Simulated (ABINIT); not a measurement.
# KF (Pm-3m): a self-consistent loop beyond G0W0, cycle by cycle

Wanted: G0W0 and self-consistent gaps of KF (Pm-3m), with the cost of the cycles.

Calculated with ABINIT 10.8.3; LDA and many-body steps on it, plane waves.

## (1) Starting point

It takes space group Pm-3m (No. 221, cubic). The conventional cell has a = 3.259 Å, b = 3.259 Å, c = 3.259 Å, α = 90.00°, β = 90.00°, γ = 90.00°. Nearest to K lie 8 F at 2.82 Å. Nearest to F lie 8 K at 2.82 Å. Farther neighbours and most contacts between anions are not listed.

Coordinates:

```cif
data_structure
_symmetry_space_group_name_H-M 'Pm-3m'
_symmetry_Int_Tables_number 221
_cell_length_a 3.2590
_cell_length_b 3.2590
_cell_length_c 3.2590
_cell_angle_alpha 90.000
_cell_angle_beta 90.000
_cell_angle_gamma 90.000
_cell_volume 34.61
loop_
_atom_site_label
_atom_site_type_symbol
_atom_site_symmetry_multiplicity
_atom_site_Wyckoff_symbol
_atom_site_fract_x
_atom_site_fract_y
_atom_site_fract_z
_atom_site_occupancy
K1 K 1 a 0.00000 0.00000 0.00000 1
F1 F 1 b 0.50000 0.50000 0.50000 1
```

The cell and positions are those that the Materials Project relaxed with its own functionals (PBE, PBE+U or r2SCAN), kept fixed. This is not the form that KF usually takes at ambient conditions.

## (2) Empty states on the mesh, 4×4×4 mesh, 31 bands

This step: ABINIT 10.8.3; DFT, LDA, plane waves, norm-conserving pseudopotentials.

The sums over transitions need many empty states on a uniform mesh; this step solves for them.

The input, run.abi:

```
acell 3*1.0 Angstrom
rprim 
  3.258955000000 0.000000000000 0.000000000000
  0.000000000000 3.258955000000 0.000000000000
  0.000000000000 0.000000000000 3.258955000000
ntypat 2
znucl 19 9
natom 2
typat 1 2
xred 
  0.000000000000 0.000000000000 0.000000000000
  0.500000000000 0.500000000000 0.500000000000
pp_dirpath "pseudos"
pseudos "K.upf, F.upf"
ecut 36
ngkpt 4 4 4
nshiftk 1
shiftk 0 0 0
kptopt 1
chksymbreak 0
iscf -2
irdden 1
istwfk *1
nband 31
nbdbuf 4
tolwfr 1e-09
nstep 60
prtvol 0
indata_prefix "in"
outdata_prefix "out"
tmpdata_prefix "tmp"
```

Launch:

```bash
$ OMP_NUM_THREADS=1 mpirun -n 4 abinit run.abi > log
```

Numbers of over 12 decimals in the logs are rounded to 6 here.

Output:

```text
.Version 10.8.3 of ABINIT. v10.8.2 released Aug 2026.

 Symmetries : space group Pm -3 m (#221); Bravais cP (primitive cubic)
[... echo of the input left out ...]
== DATASET  1 ==================================================================
-   mpi_nproc: 4, omp_nthreads: 1 (-1 if OMP is not activated)

--- !DatasetInfo
iteration_state: {dtset: 1, }
dimensions: {natom: 2, nkpt: 10, mband: 31, nsppol: 1, nspinor: 1, nspden: 1, mpw: 2469, }
cutoff_energies: {ecut:  36.0, pawecutdg:  -1.0, }
[...]
0.24640    0.32642    0.32642    0.53178    0.53178    0.53178    0.77859    0.77859
   0.77859    0.80516    0.80516    0.97186    0.97186    0.97186    1.16148    1.16254
   1.16254    1.16254    1.22717    1.22717    1.37807    1.47519    1.47519
 prteigrs : prtvol=0 or 1, do not print more k-points.

== END DATASET(S) ==============================================================
================================================================================

 -outvars: echo values of variables after computation  --------
            nband          31
             nkpt          10
          spgroup         221
 [... the other variables as echoed above ...]

 Calculation completed.
```

Run time: 5.7 s. Hardware: 4 MPI ranks of Arm Neoverse V1, shared host; peak memory 0.24 GiB.

Numbers from this step:

```yaml
gap: 5.937 eV
k_of_the_valence_top: 0.5, 0.5, 0
k_of_the_conduction_bottom: 0, 0, 0
least_direct_gap: 5.988 eV
k_points_computed: 10
lowest_point_of_the_top_converged_band_above_the_valence_top: 32.63 eV
```

On this mesh the gap is 5.937 eV.

The density comes from a self-consistent run that is not shown.

## (3) Screening, 4×4×4 mesh, 27 bands, screening to 87.1 eV

The RPA dielectric matrix is built and inverted for each q.

This step: RPA screening on LDA, plane waves, norm-conserving pseudopotentials.

run.abi: that of step 2 with these lines changed.

```diff
@@ -20,10 +20,11 @@
 chksymbreak 0
-iscf -2
-irdden 1
 istwfk *1
-nband 31
-nbdbuf 4
-tolwfr 1e-09
-nstep 60
-prtvol 0
+occopt 1
+irdwfk 1
+optdriver 3
+nband 27
+ecuteps 3.2
+inclvkb 2
+awtr 1
+symchi 1
 indata_prefix "in"
```

Output:

```text
.Version 10.8.3 of ABINIT. v10.8.2 released Aug 2026.

 Symmetries : space group Pm -3 m (#221); Bravais cP (primitive cubic)
[... echo of the input left out ...]
== DATASET  1 ==================================================================
-   mpi_nproc: 4, omp_nthreads: 1 (-1 if OMP is not activated)

--- !DatasetInfo
iteration_state: {dtset: 1, }
dimensions: {natom: 2, nkpt: 10, mband: 27, nsppol: 1, nspinor: 1, nspden: 1, mpw: 2469, }
cutoff_energies: {ecut:  36.0, pawecutdg:  -1.0, }
electrons: {nelect:   1.60000000E+01, charge:   0.00000000E+00, occopt:   1.00000000E+00, tsmear:   1.00000000E-02, }

 SCREENING: Calculation of the susceptibility and dielectric matrices

 Based on a program developped by R.W. Godby, V. Olevano, G. Onida, and L. Reining.
 Incorporated in ABINIT by V. Olevano, G.-M. Rignanese, and M. Torrent.
.Using double precision arithmetic ; gwpc =  8

[... cell and pseudopotentials left out ...]
--------------------------------------------------------------------------------

 ==== K-mesh for the wavefunctions ====
 Number of points in the irreducible wedge :    10
[... list of points left out ...]
 Together with 48 symmetry operations and time-reversal symmetry
 yields    64 points in the full Brillouin Zone.

 ==== Q-mesh for the screening function ====
 Number of points in the irreducible wedge :    10
[... list of points left out ...]
 Together with 48 symmetry operations and time-reversal symmetry
 yields    64 points in the full Brillouin Zone.

 setmesh: FFT mesh size selected  =    24x   24x   24
          total number of points  =        13824

 vcoul_init : cutoff-mode = AUXILIARY_FUNCTION
 q-points for optical limit:   1
     1)      0.000010    0.000020    0.000030

- screening: taking advantage of time-reversal symmetry
- Maximum band index for partially occupied states nbvw = 8
- Remaining bands to be divided among processors   nbcw = 19
- Number of bands treated by each node ~4

 Number of electrons calculated from density =   16.0000; Expected =   16.0000
 average of density, n =  0.068500
 r_s =    1.5161
 omega_plasma =   25.2464 [eV]

 calculating chi0 at frequencies [eV] :
  1    0.000000E+00    0.000000E+00
  2    0.000000E+00    2.524642E+01

--------------------------------------------------------------------------------
  q-point number  1        q = ( 0.000000, 0.000000, 0.000000) [r.l.u.]
--------------------------------------------------------------------------------
[... chi0 elements left out ...]
 For q-point:  0.000010 0.000020 0.000030
  dielectric constant =   2.0838
  dielectric constant without local fields =   2.2758

  Average fulfillment of the sum rule on Im[epsilon] for q-point    1 :     31.08  [%]
[... wings left out ...]
  q-point number  2        q = ( 0.250000, 0.000000, 0.000000) [r.l.u.]
--------------------------------------------------------------------------------
[... chi0 elements left out ...]
  Average fulfillment of the sum rule on Im[epsilon] for q-point    2 :     51.37  [%]

 [... 8 further q-points ...]
```

The job ended after 5.5 s (4 MPI ranks; peak memory 0.42 GiB).

This step gave:

- ε∞ with local fields, on this mesh, along the program's q direction: 2.084
- the same without local fields: 2.276
- plasma frequency: 25.25 eV
- plane waves in the screening matrix: 81

Local fields lower ε∞ by 8 %. On a Γ-centred mesh this coarse the value itself is usually too large, while a short band sum pulls it down.

## (4) G0W0

The self-energy is evaluated for the states that the input lists, and the levels follow from it, in one-shot runs by the linearised quasiparticle equation.

This step: G0W0 on LDA, plane waves, norm-conserving pseudopotentials.

run.abi: that of step 3 with these lines changed.

```diff
@@ -23,8 +23,17 @@
 irdwfk 1
-optdriver 3
+optdriver 4
 nband 27
+gwcalctyp 0
+ecutsigx 36
+symsigma 1
+nkptgw 2
+kptgw 
+  0.5000000000 0.5000000000 0.0000000000
+  0.0000000000 0.0000000000 0.0000000000
+bdgw 
+  6 10
+  6 11
 ecuteps 3.2
-inclvkb 2
-awtr 1
-symchi 1
+irdscr 1
+ppmodel 1
 indata_prefix "in"
```

Output:

```text
.Version 10.8.3 of ABINIT. v10.8.2 released Aug 2026.

 Symmetries : space group Pm -3 m (#221); Bravais cP (primitive cubic)
[... echo of the input left out ...]
== DATASET  1 ==================================================================
-   mpi_nproc: 4, omp_nthreads: 1 (-1 if OMP is not activated)

--- !DatasetInfo
iteration_state: {dtset: 1, }
dimensions: {natom: 2, nkpt: 10, mband: 27, nsppol: 1, nspinor: 1, nspden: 1, mpw: 2469, }
cutoff_energies: {ecut:  36.0, pawecutdg:  -1.0, }
electrons: {nelect:   1.60000000E+01, charge:   0.00000000E+00, occopt:   1.00000000E+00, tsmear:   1.00000000E-02, }

 SIGMA: Calculation of the GW corrections

 Based on a program developped by R.W. Godby, V. Olevano, G. Onida, and L. Reining.
 Incorporated in ABINIT by V. Olevano, G.-M. Rignanese, and M. Torrent.
.Using double precision arithmetic ; gwpc =  8

[... cell and pseudopotentials left out ...]
--------------------------------------------------------------------------------

 ==== K-mesh for the wavefunctions ====
 Number of points in the irreducible wedge :    10
[... list of points left out ...]
 Together with 48 symmetry operations and time-reversal symmetry
 yields    64 points in the full Brillouin Zone.

 ==== Q-mesh for screening function ====
 Number of points in the irreducible wedge :    10
[... list of points left out ...]
 Together with 48 symmetry operations and time-reversal symmetry
 yields    64 points in the full Brillouin Zone.

 vcoul_init : cutoff-mode = AUXILIARY_FUNCTION
 q-points for optical limit:   1
     1)      0.000010    0.000020    0.000030
 setmesh: FFT mesh size selected  =    36x   36x   36
          total number of points  =        46656

 Number of electrons calculated from density =   16.0000; Expected =   16.0000
 average of density, n =  0.068500
 r_s =    1.5161
 omega_plasma =   25.2464 [eV]

 === KS Band Gaps ===
  >>>> For spin  1
   Minimum direct gap =   5.9874 [eV], located at k-point      :   0.0000  0.0000  0.0000
   Fundamental gap    =   5.9367 [eV], Top of valence bands at :   0.5000  0.5000  0.0000
                                       Bottom of conduction at :   0.0000  0.0000  0.0000
 SIGMA fundamental parameters:
 PLASMON POLE MODEL  1
 number of plane-waves for SigmaX                 2469
 number of plane-waves for SigmaC and W             81
 number of plane-waves for wavefunctions          2469
 number of bands                                    27
 number of independent spin polarizations            1
 number of spinorial components                      1
 number of k-points in IBZ                          10
 number of q-points in IBZ                          10
 number of symmetry operations                      48
 number of k-points in BZ                           64
 number of q-points in BZ                           64
 number of frequencies for dSigma/dE                 9
 frequency step for dSigma/dE [eV]                0.25
 number of omega for Sigma on real axis              0
 max omega for Sigma on real axis  [eV]           0.00
 zcut for avoiding poles [eV]                     0.10

 EPSILON^-1 parameters (SCR file):
 dimension of the eps^-1 matrix on file             81
 dimension of the eps^-1 matrix used                81
 number of plane-waves for wavefunctions          2469
 number of bands                                    27
 number of q-points in IBZ                          10
 number of frequencies                               2
 number of real frequencies                          1
 number of imag frequencies                          1

 matrix elements of self-energy operator (all in [eV])

 Perturbative Calculation

--- !SelfEnergy_ee
iteration_state: {dtset: 1, }
kpoint     : [   0.500,    0.500,    0.000, ]
spin       : 1
KS_gap     :    8.292
QP_gap     :   13.299
Delta_QP_KS:    5.007
data: !SigmaeeData |
     Band     E0 <VxcDFT>   SigX SigC(E0)      Z dSigC/dE  Sig(E)    E-E0       E
        6   0.146 -20.671 -28.402   5.035   0.808  -0.238 -22.849  -2.178  -2.032
        7   0.146 -20.671 -28.402   5.035   0.808  -0.238 -22.849  -2.178  -2.032
        8   0.768 -21.873 -29.688   5.269   0.805  -0.242 -23.924  -2.051  -1.283
        9   9.060 -11.169  -5.336  -2.514   0.890  -0.123  -8.214   2.956  12.016
       10   9.526 -10.662  -4.631  -2.682   0.890  -0.124  -7.681   2.981  12.507

--- !SelfEnergy_ee
iteration_state: {dtset: 1, }
kpoint     : [   0.000,    0.000,    0.000, ]
spin       : 1
KS_gap     :    5.987
QP_gap     :   10.151
Delta_QP_KS:    4.164
data: !SigmaeeData |
     Band     E0 <VxcDFT>   SigX SigC(E0)      Z dSigC/dE  Sig(E)    E-E0       E
        6   0.717 -21.747 -29.513   5.212   0.806  -0.240 -23.807  -2.059  -1.342
        7   0.717 -21.747 -29.513   5.212   0.806  -0.240 -23.807  -2.059  -1.342
        8   0.717 -21.747 -29.513   5.212   0.806  -0.240 -23.807  -2.059  -1.342
        9   6.705 -10.046  -4.987  -2.698   0.891  -0.122  -7.942   2.104   8.809
       10   8.882 -10.760  -4.750  -2.547   0.891  -0.122  -7.674   3.085  11.968
       11   8.882 -10.760  -4.750  -2.547   0.891  -0.122  -7.674   3.085  11.968

== END DATASET(S) ==============================================================
================================================================================

 -outvars: echo values of variables after computation  --------
           etotal      0.0000000000E+00
            nband          27
             nkpt          10
          spgroup         221
 [... the other variables as echoed above ...]

 Calculation completed.
```

Run time: 3.2 s. Hardware: 4 MPI ranks; peak memory 0.46 GiB; 12 s of CPU time.

This step gave:

| Item | Value |
| --- | --- |
| G0W0 gap on the points computed | 10.09 eV |
| starting gap on the mesh | 5.937 eV |
| k of the valence top | 0.5, 0.5, 0 |
| k of the conduction bottom | 0, 0, 0 |
| Z at the valence top | 0.805 |
| Z at the conduction bottom | 0.891 |
| least direct G0W0 gap on the computed points | 10.15 eV |

The gap on the mesh goes from 5.94 eV to 10.09 eV, a correction of +4.16 eV.

## (5) QSGW, cycle 1

This step: QSGW on LDA, plane waves, norm-conserving pseudopotentials.

run.abi: that of step 4 with these lines changed.

```diff
@@ -25,12 +25,28 @@
 nband 27
-gwcalctyp 0
+gwcalctyp 28
 ecutsigx 36
-symsigma 1
-nkptgw 2
+symsigma 0
+nkptgw 10
 kptgw 
+  0.0000000000 0.0000000000 0.0000000000
+  0.2500000000 0.0000000000 0.0000000000
+  0.5000000000 0.0000000000 0.0000000000
+  0.2500000000 0.2500000000 0.0000000000
+  0.5000000000 0.2500000000 0.0000000000
   0.5000000000 0.5000000000 0.0000000000
-  0.0000000000 0.0000000000 0.0000000000
+  0.2500000000 0.2500000000 0.2500000000
+  0.5000000000 0.2500000000 0.2500000000
+  0.5000000000 0.5000000000 0.2500000000
+  0.5000000000 0.5000000000 0.5000000000
 bdgw 
-  6 10
-  6 11
+  1 14
+  1 14
+  1 14
+  1 14
+  1 14
+  1 14
+  1 14
+  1 14
+  1 14
+  1 14
 ecuteps 3.2
@@ -38,2 +54,3 @@
 ppmodel 1
+rhoqpmix 0.3
 indata_prefix "in"
```

Output:

```text
.Version 10.8.3 of ABINIT. v10.8.2 released Aug 2026.

 Symmetries : space group Pm -3 m (#221); Bravais cP (primitive cubic)
[... echo of the input left out ...]
== DATASET  1 ==================================================================
-   mpi_nproc: 4, omp_nthreads: 1 (-1 if OMP is not activated)

--- !DatasetInfo
iteration_state: {dtset: 1, }
dimensions: {natom: 2, nkpt: 10, mband: 27, nsppol: 1, nspinor: 1, nspden: 1, mpw: 2469, }
cutoff_energies: {ecut:  36.0, pawecutdg:  -1.0, }
electrons: {nelect:   1.60000000E+01, charge:   0.00000000E+00, occopt:   1.00000000E+00, tsmear:   1.00000000E-02, }

 SIGMA: Calculation of the GW corrections

 Based on a program developped by R.W. Godby, V. Olevano, G. Onida, and L. Reining.
 Incorporated in ABINIT by V. Olevano, G.-M. Rignanese, and M. Torrent.
.Using double precision arithmetic ; gwpc =  8

[... cell and pseudopotentials left out ...]
--------------------------------------------------------------------------------

 ==== K-mesh for the wavefunctions ====
 Number of points in the irreducible wedge :    10
[... list of points left out ...]
 Together with 48 symmetry operations and time-reversal symmetry
 yields    64 points in the full Brillouin Zone.

 ==== Q-mesh for screening function ====
 Number of points in the irreducible wedge :    10
[... list of points left out ...]
 Together with 48 symmetry operations and time-reversal symmetry
 yields    64 points in the full Brillouin Zone.

 vcoul_init : cutoff-mode = AUXILIARY_FUNCTION
 q-points for optical limit:   1
     1)      0.000010    0.000020    0.000030
 setmesh: FFT mesh size selected  =    36x   36x   36
          total number of points  =        46656

 Number of electrons calculated from density =   16.0000; Expected =   16.0000
[...]
QP_gap     :   16.090
Delta_QP_KS:    6.221
data: !SigmaeeData |
     Band     E_DFT   <VxcDFT>   E(N-1)  <Hhartree>   SigX  SigC[E(N-1)]    Z     dSigC/dE  Sig[E(N)]  DeltaE  E(N)_pert E(N)_diago
[...]
--- !SelfEnergy_ee
iteration_state: {dtset: 1, }
kpoint     : [   0.500,    0.500,    0.500, ]
spin       : 1
KS_gap     :   11.356
QP_gap     :   18.004
Delta_QP_KS:    6.648
data: !SigmaeeData |
     Band     E_DFT   <VxcDFT>   E(N-1)  <Hhartree>   SigX  SigC[E(N-1)]    Z     dSigC/dE  Sig[E(N)]  DeltaE  E(N)_pert E(N)_diago
[...]
13    15.542    -9.866    15.542    25.408    -3.829    -3.130     1.000     0.000    -6.960     2.906    18.449    18.450
       14    15.542    -9.866    15.542    25.408    -3.829    -3.134     1.000     0.000    -6.963     2.903    18.446    18.452

 New Fermi energy :        1.340456E-01 Ha ,    3.647566E+00 eV
 New Exchange energy :    -8.421406E+00 Ha ,   -2.291581E+02 eV

 === QP Band Gaps ===
  >>>> For spin  1
   Minimum direct gap =  10.9017 [eV], located at k-point      :   0.0000  0.0000  0.0000
   Fundamental gap    =  10.8532 [eV], Top of valence bands at :   0.5000  0.5000  0.0000
                                       Bottom of conduction at :   0.0000  0.0000  0.0000

 writing QP data on file : out_QPS

 Convergence of QP corrections
 >>>>> For spin  1 <<<<<
.  kptgw no:  1; Maximum DeltaE = (  -5.861  -0.170) for band index:  2
.  kptgw no:  2; Maximum DeltaE = (  -5.746  -0.101) for band index:  2
.  kptgw no:  3; Maximum DeltaE = (  -5.646  -0.007) for band index:  2
[...]
.  kptgw no:  9; Maximum DeltaE = (  -5.787  -0.101) for band index:  2
.  kptgw no: 10; Maximum DeltaE = (  -5.762  -0.129) for band index:  2

== END DATASET(S) ==============================================================
================================================================================

 -outvars: echo values of variables after computation  --------
           etotal      0.0000000000E+00
            nband          27
             nkpt          10
          spgroup         221
 [... the other variables as echoed above ...]

 Calculation completed.
```

It took 37 s on 4 MPI ranks; peak memory 0.85 GiB; 2.5 min of CPU time.

This step gave:

```yaml
quasiparticle_gap_on_the_mesh: 10.85 eV
gap_of_the_density_functional_on_the_mesh: 5.937 eV
k_of_the_valence_top: 0.5, 0.5, 0
k_of_the_conduction_bottom: 0, 0, 0
z_at_the_valence_top: 1
z_at_the_conduction_bottom: 1
least_direct_quasiparticle_gap_on_the_computed_points: 10.90 eV
```

Against G0W0 in ABINIT (4×4×4 mesh, 27 bands, screening to 87.1 eV, Godby-Needs plasmon pole), the gap moves by +0.761 eV.

(Part 1 of 4 ends here.)

[Paths, hosts, dates, memory and timing lines, banners, echoed tables and standing remarks are left out of the program output.]

[Logs are printed without paths, hosts, clocks, repeated set-up lines and the standing remarks that a program may print on its own settings, such as how far it seeks lower states.]

[Runs of the session that timed out or met a known fault of the program may be left out.]

[Hosts, paths, dates, database ids (printed as entryN), source tags and the programs' standing remarks are cut or masked in the printed files.]

[G0W0 gaps are taken among the corrected bands and points alone; a level outside them can change the order at an edge.]

[Where the unnamed code stands beside ABINIT at settings called matched, ABINIT's density can come from a denser mesh and the files from another edition; pairs whose starting gaps differed by over 0.03 eV were left out, so agreement reads better than it is.]
